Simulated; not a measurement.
## Ru (P6_3/mmc): ballistic conductance

Is Ru (P6_3/mmc) a good ballistic conductor?

Method: plane-wave DFT, PBEsol, PAW files; ballistic transport by layer matching (Landauer), zero bias.

## 1. Starting point

It takes space group P6_3/mmc (No. 194, hexagonal). The conventional cell has a = 2.706 Å, b = 2.706 Å, c = 4.282 Å, α = 90.00°, β = 90.00°, γ = 120.00°. Ru has 12 Ru at 2.65 to 2.71 Å nearest.

## 2. The bulk crystal

A single point of the primitive cell comes first: the pressure and the density of states show where the cell and the Fermi level stand, and the states by energy give velocity sums over the whole Fermi surface.

File input.yaml:

```yaml
crystal:
  lattice:
    - [2.7058, 0.0, 0.0]
    - [-1.3529, 2.3432915376, 0.0]
    - [0.0, 0.0, 4.2819]
  atoms:
    - { symbol: Ru, position: [0.3333333333, 0.6666666667, 0.25] }
    - { symbol: Ru, position: [0.6666666667, 0.3333333333, 0.75] }
hamiltonian:
  xc: pbesol
scf:
  occupations: { method: methfessel_paxton, width: 0.05 }
kpoints:
  mp_grid: { grid: [17, 17, 10] }
output:
  states_by_energy: { minimum_broadening: 0.025 }
  dos: { projected: false, e_range: [-8, 6], de: 0.05 }
  forces: true
  stress: true
```

Started as:

```console
dft run input.yaml --threads 2 --pin off --max-ram 4096MiB --backend cpu --events-out ev --progress --plain --runs-dir out
```

Numbers of over 12 decimals in the logs are rounded to 6 here.

Output:

```text
Engine: dft, aarch64-unknown-linux-gnu
Pseudopotentials: kind: paw
Pseudopotential: Ru, paw, valence charge 16, recommended cutoff 420 eV (normal), Ru.paw
Functional definition: PBEsol
  exchange = pbesol_x
  correlation = pbesol_c
Crystal: 2 atoms, lattice volume = 27.149 Å³
Basis set: ecut = 420 eV, 537 PW (Γ), exchange–correlation on 40×40×60 points (8 copies of the dense FFT grid, shifted against one another)
Bands: 20, of which v1, the nominal top of the filled ones, is band 16 counted from 1 (15 counted from 0)
Symmetry: 24 space group operations
Space group: P63/mmc (ITA 194), of the structure as read, at distance tolerance 3.0e-5 Å
k-points: 198 of 2890
Non-local potential: Ru, projectors of the file, l = 0: 3, l = 1: 2, l = 2: 2, l = 3: 1
PAW form: soft (Blöchl's): semilocal exchange-correlation on the pseudo side does not see the compensation charge
PAW frozen core: Ru, regenerated for the run's functional, and the local potential with it (the file was generated under x = pbe(κ = 0.804, μ = 0.219515), c = pbe(β = 0.066725))
PAW one-centre angular grid: Ru, 590 points (default); XC on 64 Gauss nodes
Initial density: superposition of atomic densities (neutral atoms: chi_scale 0, normalization atom), corrected by the library's trained network
Initial wavefunctions: pseudopotential atomic-orbital guess
Functional: x = pbesol(κ = 0.804, μ = 0.123457), c = pbesol(β = 0.046)
SCF iter   1: F=—  HF=-11632.994805 eV  |F-HF|=—  |Δ(HF+E_count)|=         —  Δρ=1.10e-2  dr2=2.10e-2  ethr=1.77e-3  ⟨swp⟩=5.0  Hψ=15578  notcnv=0
preconditioner: auto → none  [metal: Δε(μ)=0.015 eV  Ē_g=5.868 eV  σ=0.050 eV  W_gap=0.25  n_scr=8 (ndim 8)  ℏωp=28.5 eV  f_vac=0.000  D(μ)=2.93/eV (n_scr^D=36)  sad-step TF]
SCF iter   2: F=—  HF=-11632.991638 eV  |F-HF|=—  |Δ(HF+E_count)|=   3.17e-3  S|Δr|=    0.00e0  Δρ=5.68e-3  dr2=5.28e-3  ethr=6.58e-5  ⟨swp⟩=2.1  Hψ=9269  notcnv=0  defer=7
SCF iter   3: F=—  HF=-11632.990603 eV  |F-HF|=—  |Δ(HF+E_count)|=   1.03e-3  S|Δr|=    0.00e0  Δρ=3.55e-4  dr2=1.02e-5  ethr=1.65e-5  ⟨swp⟩=2.0  Hψ=5930  notcnv=0  defer=7
SCF iter   4: F=—  HF=-11632.990592 eV  |F-HF|=—  |Δ(HF+E_count)|=   1.11e-5  S|Δr|=    0.00e0  Δρ=7.28e-5  dr2=7.92e-7  ethr=3.20e-8  ⟨swp⟩=2.0  Hψ=7086  notcnv=0  defer=7
SCF iter   5: F=-11632.990592 eV  HF=-11632.990592 eV  |F-HF|=1.81e-8  |Δ(HF+E_count)|=   7.15e-8  S|Δr|=    0.00e0  Δρ=1.64e-5  dr2=3.01e-8  ethr=3.13e-10  ⟨swp⟩=5.7  Hψ=17615  notcnv=0
SCF 1 converged in 5 iterations: F = -11632.990592 eV  dr2 = 3.01e-8
  greatest PAW one-centre occupation: 0.998 electrons in one spin orbital (limit 2), on the Ru atom at site 1 (counted from 0), in its partial waves of l = 0
NSCF: frozen V_eff on 8 k-points
SCF converged after 5 iterations
Stability not checked: this state was not tested for a lower state beside it, because cold or Methfessel-Paxton smearing, or corrected tetrahedra, fill the levels in a way that the test cannot read (fill_not_monotonic; see scf.lower_state_search)
Free energy (F): -11632.990592 eV
Harris-Foulkes:  -11632.990592 eV  (|F-HF|=1.81e-8)
Internal energy: -11632.990299 eV  (E = F + TS)
E sigma→0 (E₀):  -11632.990519 eV
Entropy (-TS):   -0.000293 eV (-0.147 meV/atom)
Fermi energy:    23.404024 eV
--- Per-component energies (eV) ---
  E_band       = -110.183738
  E_kinetic    = 1027.727422
  E_local      = -2515.371527  (includes V_loc(G=0)·N_el)
  E_nonlocal   = 689.138628
  E_hartree    = 805.125090
  E_xc         = -379.018594
  E_vxc        = -477.457641  (∫ρ·V_xc dr)
  E_paw        = -6798.642221  (= ΣΔE_a)
  E_vpaw       = -444.470936  (= ΣTr[D̂ρ^β])
  E_aug_tail   = -0.000419  (compensation charges beyond the density's cutoff)
  E_ewald      = -4462.455271
  E_core_change = 0.506592  (= ΣΔE_core)
  E_smearing   = -0.000293  (= −TS)
  E_closure    = -0.000000  (closes the sum)
  Σ components = -11632.990592   (vs F -11632.990592, Δ=0.00e0)
--- Forces (eV/Å), atoms counted from 1 ---
  atom   1  Ru    -0.00000000    -0.00000000     0.00000000
  atom   2  Ru    -0.00000000     0.00000000    -0.00000000
  max |Σ_I F_I| component: 1.39e-17 eV/Å
--- Stress (GPa, compression-positive) ---
       -6.049645       0.000000      -0.000000
        0.000000      -6.049645      -0.000000
       -0.000000      -0.000000      -6.782697
  P = ⅓ Tr σ = -6.2940 GPa (-62.940 kbar)
--- Band table (eV; the first three rows and the last of 198) ---
  k-point 0: bands = [... 12 lower, 20.9479, 21.4517, 21.4517, 21.9886, 21.9886, 24.5752, 24.5752, 24.6162]
  k-point 1: bands = [... 12 lower, 20.8914, 21.3848, 21.3848, 22.1458, 22.1458, 24.2382, 24.5822, 24.5822]
  k-point 2: bands = [... 12 lower, 20.7408, 21.2103, 21.2103, 22.5237, 22.5237, 23.3199, 24.5733, 24.5733]
  k-point 197: bands = [... 12 lower, 20.6315, 20.6315, 22.2184, 22.2184, 24.6418, 24.6418, 31.4579, 31.4579]
```

Wall time 8.5 min (2 threads of Arm Neoverse N1, shared host); peak memory 1.1 GiB; 15 min of CPU time.

Reading the cycles: dr2 is the Hartree energy of the density residual (eV), the measure of convergence; HF is the Harris–Foulkes estimate of the energy, which meets the free energy F at convergence.

Numbers from this step:

| Quantity | Value |
| --- | --- |
| free energy | -11632.9906 eV |
| energy at zero smearing | -11632.9905 eV |
| Fermi energy | 23.40 eV |
| pressure | -6.294 GPa |

The density of states has structure finer than the step of the table below, so its rows give means over 0.2 eV, whole bins alone (the curve runs from -8 to 1.35 eV). Peaks (eV: height): -5.40: 3.60, -4.45: 3.88, -3.90: 3.28, -2.85: 4.17, -2.25: 4.04, -1.55: 3.67.

Cut short of the highest computed levels, where the bands run out. The density of states by energy, zero at the Fermi level; means over each step:

```csv
energy (eV),density of states (states/eV a cell)
-7.8,0.0574
-7.6,0.0850
-7.4,0.106
-7.2,0.130
-7.0,0.154
-6.8,0.182
-6.6,0.217
-6.4,0.316
-6.2,1.08
-6.0,2.09
-5.8,2.74
-5.6,3.17
-5.4,3.44
-5.2,2.63
-5.0,2.38
-4.8,1.75
-4.6,2.44
-4.4,3.20
-4.2,1.99
-4.0,2.70
-3.8,3.15
-3.6,2.68
-3.4,1.25
-3.2,1.34
-3.0,3.58
-2.8,3.70
-2.6,2.75
-2.4,2.99
-2.2,3.62
-2.0,2.72
-1.8,3.06
-1.6,3.37
-1.4,2.94
-1.2,2.33
-1.0,1.82
-0.8,1.86
-0.6,1.81
-0.4,1.76
-0.2,1.70
0.0,1.64
0.2,1.62
0.4,1.78
0.6,1.75
0.8,2.30
1.0,2.76
1.2,3.18
```

The pressure of -6.3 GPa shows that this functional would shrink the cell, by an amount that the stiffness sets; the lattice is kept as given.

## 3. Current along the normal of (001)

The cell is set up so that its first two vectors span the (001) plane. A perfect crystal passes every channel, so the count of right-moving states at the Fermi level is the result. The mesh across the current, 36×36, is finer than the density's, because channels open and close sharply across the zone. Energies from -0.27 to 0.27 eV in steps of 0.036 eV cover the slope of the Fermi function at 300 K, so the program can form a conductance.

File input.yaml:

```yaml
crystal:
  lattice:
    - [2.7058, 0.0, 0.0]
    - [-1.3529, 2.3432915376, 0.0]
    - [0.0, 0.0, 4.2819]
  atoms:
    - { symbol: Ru, position: [0.6666666667, 0.3333333333, 0.25] }
    - { symbol: Ru, position: [0.3333333333, 0.6666666667, 0.75] }
hamiltonian:
  xc: pbesol
scf:
  occupations: { method: methfessel_paxton, width: 0.05 }
kpoints:
  mp_grid: { grid: [17, 17, 9] }
output:
  transmission:
    leads: [[0, 0]]
    kmesh: [36, 36]
    e_range: [-0.27, 0.27]
    de: 0.036
```

Output:

```text
[...]
Crystal: 2 atoms, lattice volume = 27.149 Å³
Basis set: ecut = 420 eV, 537 PW (Γ)
Bands: 20, of which v1, the nominal top of the filled ones, is band 16 counted from 1 (15 counted from 0)
Symmetry: 24 space group operations
[...]
k-points: 165 of 2601
[...]
SCF iter   1: F=—  HF=-11632.998589 eV  |F-HF|=—  |Δ(HF+E_count)|=         —  Δρ=1.11e-2  dr2=2.17e-2  ethr=1.77e-3  ⟨swp⟩=5.1  Hψ=13011  notcnv=0
[...]
SCF iter   5: F=-11632.994209 eV  HF=-11632.994209 eV  |F-HF|=1.32e-8  |Δ(HF+E_count)|=   4.53e-8  S|Δr|=    0.00e0  Δρ=1.41e-5  dr2=2.33e-8  ethr=3.13e-10  ⟨swp⟩=4.6  Hψ=11685  notcnv=0
SCF 1 converged in 5 iterations: F = -11632.994209 eV  dr2 = 2.33e-8
[...]
transmission: 104 of 1016 steps passed
transmission: 208 of 1016 steps passed
[...]
transmission: 1016 of 1016 steps passed
SCF converged after 5 iterations
[...]
Free energy (F): -11632.994209 eV
[...]
Internal energy: -11632.993985 eV  (E = F + TS)
E sigma→0 (E₀):  -11632.994153 eV
Entropy (-TS):   -0.000225 eV (-0.112 meV/atom)
Fermi energy:    23.392010 eV
[...]
--- Band table (eV; the first three rows and the last of 165) ---
  k-point 0: bands = [... 12 lower, 20.9454, 21.4513, 21.4513, 21.9870, 21.9870, 24.5735, 24.5735, 24.6158]
  k-point 1: bands = [... 12 lower, 20.8761, 21.3693, 21.3693, 22.1781, 22.1781, 24.1553, 24.5814, 24.5814]
  k-point 2: bands = [... 12 lower, 20.6973, 21.1622, 21.1622, 22.6227, 22.6227, 23.0802, 24.5612, 24.5612]
  k-point 164: bands = [... 12 lower, 20.6045, 20.6657, 22.1236, 22.3870, 24.5871, 24.6825, 31.3842, 31.4198]
--- Transmission ---
  basis      : 55 plane waves across, 8 finite elements along
  points     : 127, standing for a mesh of 36 x 36
  filling    : by the input's occupations and mesh, since the crystals that have channels conduct as metals do. If one of these is a semiconductor, that mesh has misplaced its level
  energies   : 16 from -0.270000 to 0.270000 eV about the Fermi level, 0.036000 eV apart; the leads are filled to 0.000000 eV, and channels, transmission and decay are at 0.018000 eV
  crystal 0  : Ru2, at the sites [0, 0], period 4.2819 Å: whole cells are its period
    offset         : up to 0.0000 Å between an atom of the period and one for which it stands
    filled         : 8.7 meV over the level at which it is neutral
    channels       : 1.316358e0 a spin
    conductance    : 1.6373e15 S/m² at 300 K; may be off by some 0.0 % by where its bands' edges are placed, 3.8 % from the k-mesh, 0.3 % from the distance to neutral
    slowest decay  : 0.0445 /Å at (0.3056, 0.0000)
```

Run time: 2.5 min. Hardware: 2 threads; peak memory 0.33 GiB.

Numbers from this step:

```
free energy                                : -11632.9942 eV
energy at zero smearing                    : -11632.9942 eV
Fermi energy                               : 23.39 eV
cell area                                  : 6.340 Å²
ballistic conductance of the lead          : 1.64e15 S/m²
estimated errors of the lead's conductance : 0, 3.8, 0.3 % (band edges, k-mesh, distance from neutral)
lead conductance per cell                  : 1.340 G₀
```

Per spin. Table of open channels, zone mean, lead by energy, zero at the Fermi level:

```csv
energy (eV),"open channels, zone mean, lead"
-0.270,1.43
-0.234,1.41
-0.198,1.42
-0.162,1.49
-0.126,1.43
-0.090,1.40
-0.054,1.37
-0.018,1.35
0.018,1.32
0.054,1.33
0.090,1.33
0.126,1.38
0.162,1.39
0.198,1.36
0.234,1.33
0.270,1.35
```

Open channels over k1 and k2. At -0.0180 eV from the Fermi level (the log's summary may quote the solved energy on the other side of it).

Values, 12 rows by 16 columns, each cell a mean:
```
2.70 2.85 1.30 0.70 0.04 0.41 0.93 2.48 3.00 2.26 1.00 1.00 1.00 1.00 1.00 1.89
1.07 1.81 1.59 0.70 0.33 0.33 0.44 1.26 1.96 1.22 1.00 1.00 1.00 1.00 1.00 1.00
0.78 0.33 0.56 1.15 1.67 1.67 1.67 1.67 1.30 0.70 0.33 0.63 1.00 1.00 1.00 1.00
0.74 0.00 0.33 1.44 2.00 2.00 2.00 2.00 2.00 1.70 0.70 0.04 0.41 1.00 1.00 1.00
1.00 0.70 0.41 1.44 2.00 2.00 2.00 2.00 2.00 2.00 1.89 1.07 0.26 1.00 1.00 1.59
3.00 2.56 1.30 1.30 2.00 2.00 2.00 2.89 2.78 2.11 2.00 2.00 1.41 1.04 2.70 3.00
2.70 2.56 1.59 0.85 1.56 2.00 2.00 2.15 2.67 2.22 2.00 2.00 1.89 0.93 1.44 2.26
1.00 1.00 1.00 0.56 0.22 1.19 1.93 2.00 2.00 2.00 2.00 2.00 1.89 0.78 0.11 0.78
1.00 1.00 1.00 1.00 0.15 0.07 0.81 1.78 2.00 2.00 2.00 2.00 1.89 0.78 0.00 0.15
1.00 1.00 1.00 1.00 1.00 0.78 0.67 0.96 1.19 1.33 1.33 1.33 1.26 0.81 0.67 0.81
1.00 1.00 1.00 1.00 1.00 1.00 1.00 2.48 2.19 0.70 0.07 0.00 0.11 1.15 2.48 2.04
2.93 1.44 1.00 1.00 1.00 1.00 1.44 2.93 3.00 1.67 0.89 0.52 0.56 1.00 1.74 2.93
```
Columns: k1 (b1) from -0.5 to 0.472; rows upwards: k2 (b2) from -0.5 to 0.472.

K parallel (0, 0); listed up to 1.5 Å⁻¹. The Im kz of the slowest decaying states by energy, zero at the Fermi level:

```csv
energy (eV),decay 1 (Å⁻¹),decay 2 (Å⁻¹),decay 3 (Å⁻¹)
-0.270,0.483,0.713,-
-0.234,0.484,0.718,-
-0.198,0.485,0.722,-
-0.162,0.485,0.726,-
-0.126,0.485,0.730,-
-0.090,0.485,0.735,1.50
-0.054,0.485,0.739,1.49
-0.018,0.485,0.743,1.49
0.018,0.484,0.747,1.49
0.054,0.484,0.751,1.48
0.090,0.483,0.755,1.48
0.126,0.482,0.759,1.48
0.162,0.481,0.763,1.47
0.198,0.479,0.767,1.47
0.234,0.478,0.771,1.47
0.270,0.476,0.775,1.46
```

The program's largest error estimate for it is 3.8 %, from the k-mesh.

By hand: G/A = G0 N/A = 7.748×10⁻⁵ S × 1.340 / 6.340×10⁻²⁰ m² = 1.64×10¹⁵ S/m², with N the thermal mean of the channels per spin.

## 4. Current along the normal of (100)

The cell is set up so that its first two vectors span the (100) plane. A perfect crystal passes every channel, so the count of right-moving states at the Fermi level is the result.

System of this step: Ru. It takes space group P6_3/mmc (No. 194, hexagonal). Conventional cell: a = 2.706 Å, b = 2.706 Å, c = 4.282 Å, α = 90.00°, β = 90.00°, γ = 120.00°. Nearest to Ru lie 12 Ru at 2.65 to 2.71 Å. built on the (1 0 0) plane.

File input.yaml:

```yaml
crystal:
  lattice:
    - [2.7058, 0.0, 0.0]
    - [0.0, 4.2819, 0.0]
    - [0.0, 0.0, 4.6865830751]
  atoms:
    - { symbol: Ru, position: [0.5, 0.75, 0.1666666667] }
    - { symbol: Ru, position: [0.0, 0.25, 0.3333333333] }
    - { symbol: Ru, position: [0.0, 0.75, 0.6666666667] }
    - { symbol: Ru, position: [0.5, 0.25, 0.8333333333] }
hamiltonian:
  xc: pbesol
scf:
  occupations: { method: methfessel_paxton, width: 0.05 }
kpoints:
  mp_grid: { grid: [15, 9, 9] }
output:
  transmission:
    leads: [[0, 0]]
    kmesh: [30, 20]
    e_range: [-0.27, 0.27]
    de: 0.036
```

Output:

```text
[...]
Crystal: 4 atoms, lattice volume = 54.299 Å³
Basis set: ecut = 420 eV, 1057 PW (Γ)
Bands: 39, of which v1, the nominal top of the filled ones, is band 32 counted from 1 (31 counted from 0)
Symmetry: 16 space group operations
[...]
k-points: 200 of 1215
[...]
SCF iter   1: F=—  HF=-23266.011712 eV  |F-HF|=—  |Δ(HF+E_count)|=         —  Δρ=1.08e-2  dr2=3.96e-2  ethr=1.77e-3  ⟨swp⟩=5.5  Hψ=27180  notcnv=0  defer=5
[...]
SCF iter   6: F=-23266.004297 eV  HF=-23266.004297 eV  |F-HF|=2.73e-9  |Δ(HF+E_count)|=   7.76e-8  S|Δr|=    0.00e0  Δρ=5.60e-6  dr2=1.21e-8  ethr=1.56e-10  ⟨swp⟩=2.5  Hψ=15399  notcnv=0
SCF 1 converged in 6 iterations: F = -23266.004297 eV  dr2 = 1.21e-8
[...]
transmission: 180 of 1760 steps passed
transmission: 360 of 1760 steps passed
[...]
transmission: 1760 of 1760 steps passed
SCF converged after 6 iterations
[...]
Free energy (F): -23266.004297 eV
[...]
Internal energy: -23266.004662 eV  (E = F + TS)
E sigma→0 (E₀):  -23266.004388 eV
Entropy (-TS):   0.000365 eV (0.091 meV/atom)
Fermi energy:    23.373903 eV
Step filling:    the computed levels leave a gap of 0.0013 eV = 0.0 smearing widths at the electron count; against every level under it full and every level over it empty, smearing changes F+E_penalty+E_count by +0.124 meV and its σ→0 estimate by +0.032 meV
[...]
--- Band table (eV; the first three rows and the last of 200) ---
  k-point 0: bands = [... 28 lower, 21.5487, 21.8490, 21.9880, 21.9911, 24.5747, 24.5782, 24.6155, 24.8179, ... 3 higher]
  k-point 1: bands = [... 28 lower, 21.5405, 21.7796, 21.8754, 21.9191, 23.4832, 24.6234, 24.6585, 25.0620, ... 3 higher]
  k-point 2: bands = [... 28 lower, 21.4958, 21.5703, 21.7267, 21.7942, 22.6780, 24.2123, 24.6050, 24.7383, ... 3 higher]
  k-point 199: bands = [... 28 lower, 23.1815, 23.2610, 24.1571, 24.2412, 24.9736, 24.9874, 25.0300, 25.0503, ... 3 higher]
--- Transmission ---
  basis      : 103 plane waves across, 10 finite elements along
  points     : 176, standing for a mesh of 30 x 20
[...]
crystal 0  : Ru4, at the sites [0, 0], period 4.6866 Å: whole cells are its period
[...]
filled         : 18.0 meV under the level at which it is neutral
    channels       : 2.110000e0 a spin
[...]
slowest decay  : 0.0451 /Å at (0.3667, 0.4000)
```

Run time: 20 min. Hardware: 2 threads; peak memory 0.52 GiB; 22 min of CPU time.

This step gave:

| Quantity | Value |
| --- | --- |
| free energy | -23266.0043 eV |
| energy at zero smearing | -23266.0044 eV |
| Fermi energy | 23.37 eV |
| cell area | 11.59 Å² |
| ballistic conductance of the lead | 1.40e15 S/m² |
| estimated errors of the lead's conductance | 0, 3.9, 0.1 % (band edges, k-mesh, distance from neutral) |
| lead conductance per cell | 2.092 G₀ |

Per spin. The open channels, zone mean, lead by energy, zero at the Fermi level:

```csv
energy (eV),"open channels, zone mean, lead"
-0.270,2.05
-0.234,2.15
-0.198,2.13
-0.162,2.15
-0.126,2.1
-0.090,2.13
-0.054,2.09
-0.018,2.07
0.018,2.11
0.054,2.10
0.090,2.11
0.126,2.11
0.162,2.11
0.198,2.11
0.234,2.09
0.270,2.16
```

Open channels over k1 and k2. At -0.0180 eV from the Fermi level (the log's summary may quote the solved energy on the other side of it).

Ten even steps from '0' (0.00) to '9' (4.00):
```
555500000000222222200000000555
555550000000222222200000005555
999550002227779997772220005599
999995025777799999777752059999
577722777777799999777777722777
572222577777779997777777522227
022222577777779997777777522222
022222577777779997777777522222
022225577777799999777777552222
022225577777799999777777552222
022225577777799999777777552222
022222577777779997777777522222
022222577777779997777777522222
572222577777779997777777522227
577722777777799999777777722777
999995025777799999777752059999
999550002227779997772220005599
555550000000222222200000005555
555500000000222222200000000555
999000000000555555500000000099
```
Columns: k1 (b1) from -0.5 to 0.467; rows upwards: k2 (b2) from -0.5 to 0.45.

K parallel (0, 0); listed up to 1.5 Å⁻¹. The Im kz of the slowest decaying states by energy, zero at the Fermi level:

```csv
energy (eV),decay 1 (Å⁻¹),decay 2 (Å⁻¹),decay 3 (Å⁻¹),decay 4 (Å⁻¹)
-0.270,0.434,0.441,0.477,0.591
-0.234,0.438,0.444,0.483,0.600
-0.198,0.442,0.446,0.488,0.609
-0.162,0.445,0.448,0.494,0.617
-0.126,0.449,0.449,0.499,0.626
-0.090,0.451,0.453,0.504,0.631
-0.054,0.452,0.457,0.508,0.634
-0.018,0.452,0.461,0.513,0.636
0.018,0.453,0.465,0.517,0.639
0.054,0.453,0.468,0.521,0.642
0.090,0.453,0.472,0.525,0.644
0.126,0.452,0.476,0.529,0.647
0.162,0.451,0.48,0.533,0.649
0.198,0.450,0.484,0.536,0.651
0.234,0.448,0.488,0.540,0.654
0.270,0.447,0.492,0.543,0.656
```

The ballistic conductance of the lead is 1.4e15 S/m², 15 % under the 1.6e15 S/m² of the last finished run.

(Continued in part 2 of 3.)

[Logs are printed without paths, hosts, clocks, repeated set-up lines and the standing remarks that a program may print on its own settings, such as how far it seeks lower states.]

[Hosts, paths, dates, database ids (printed as entryN), source tags and the programs' standing remarks are cut or masked in the printed files.]
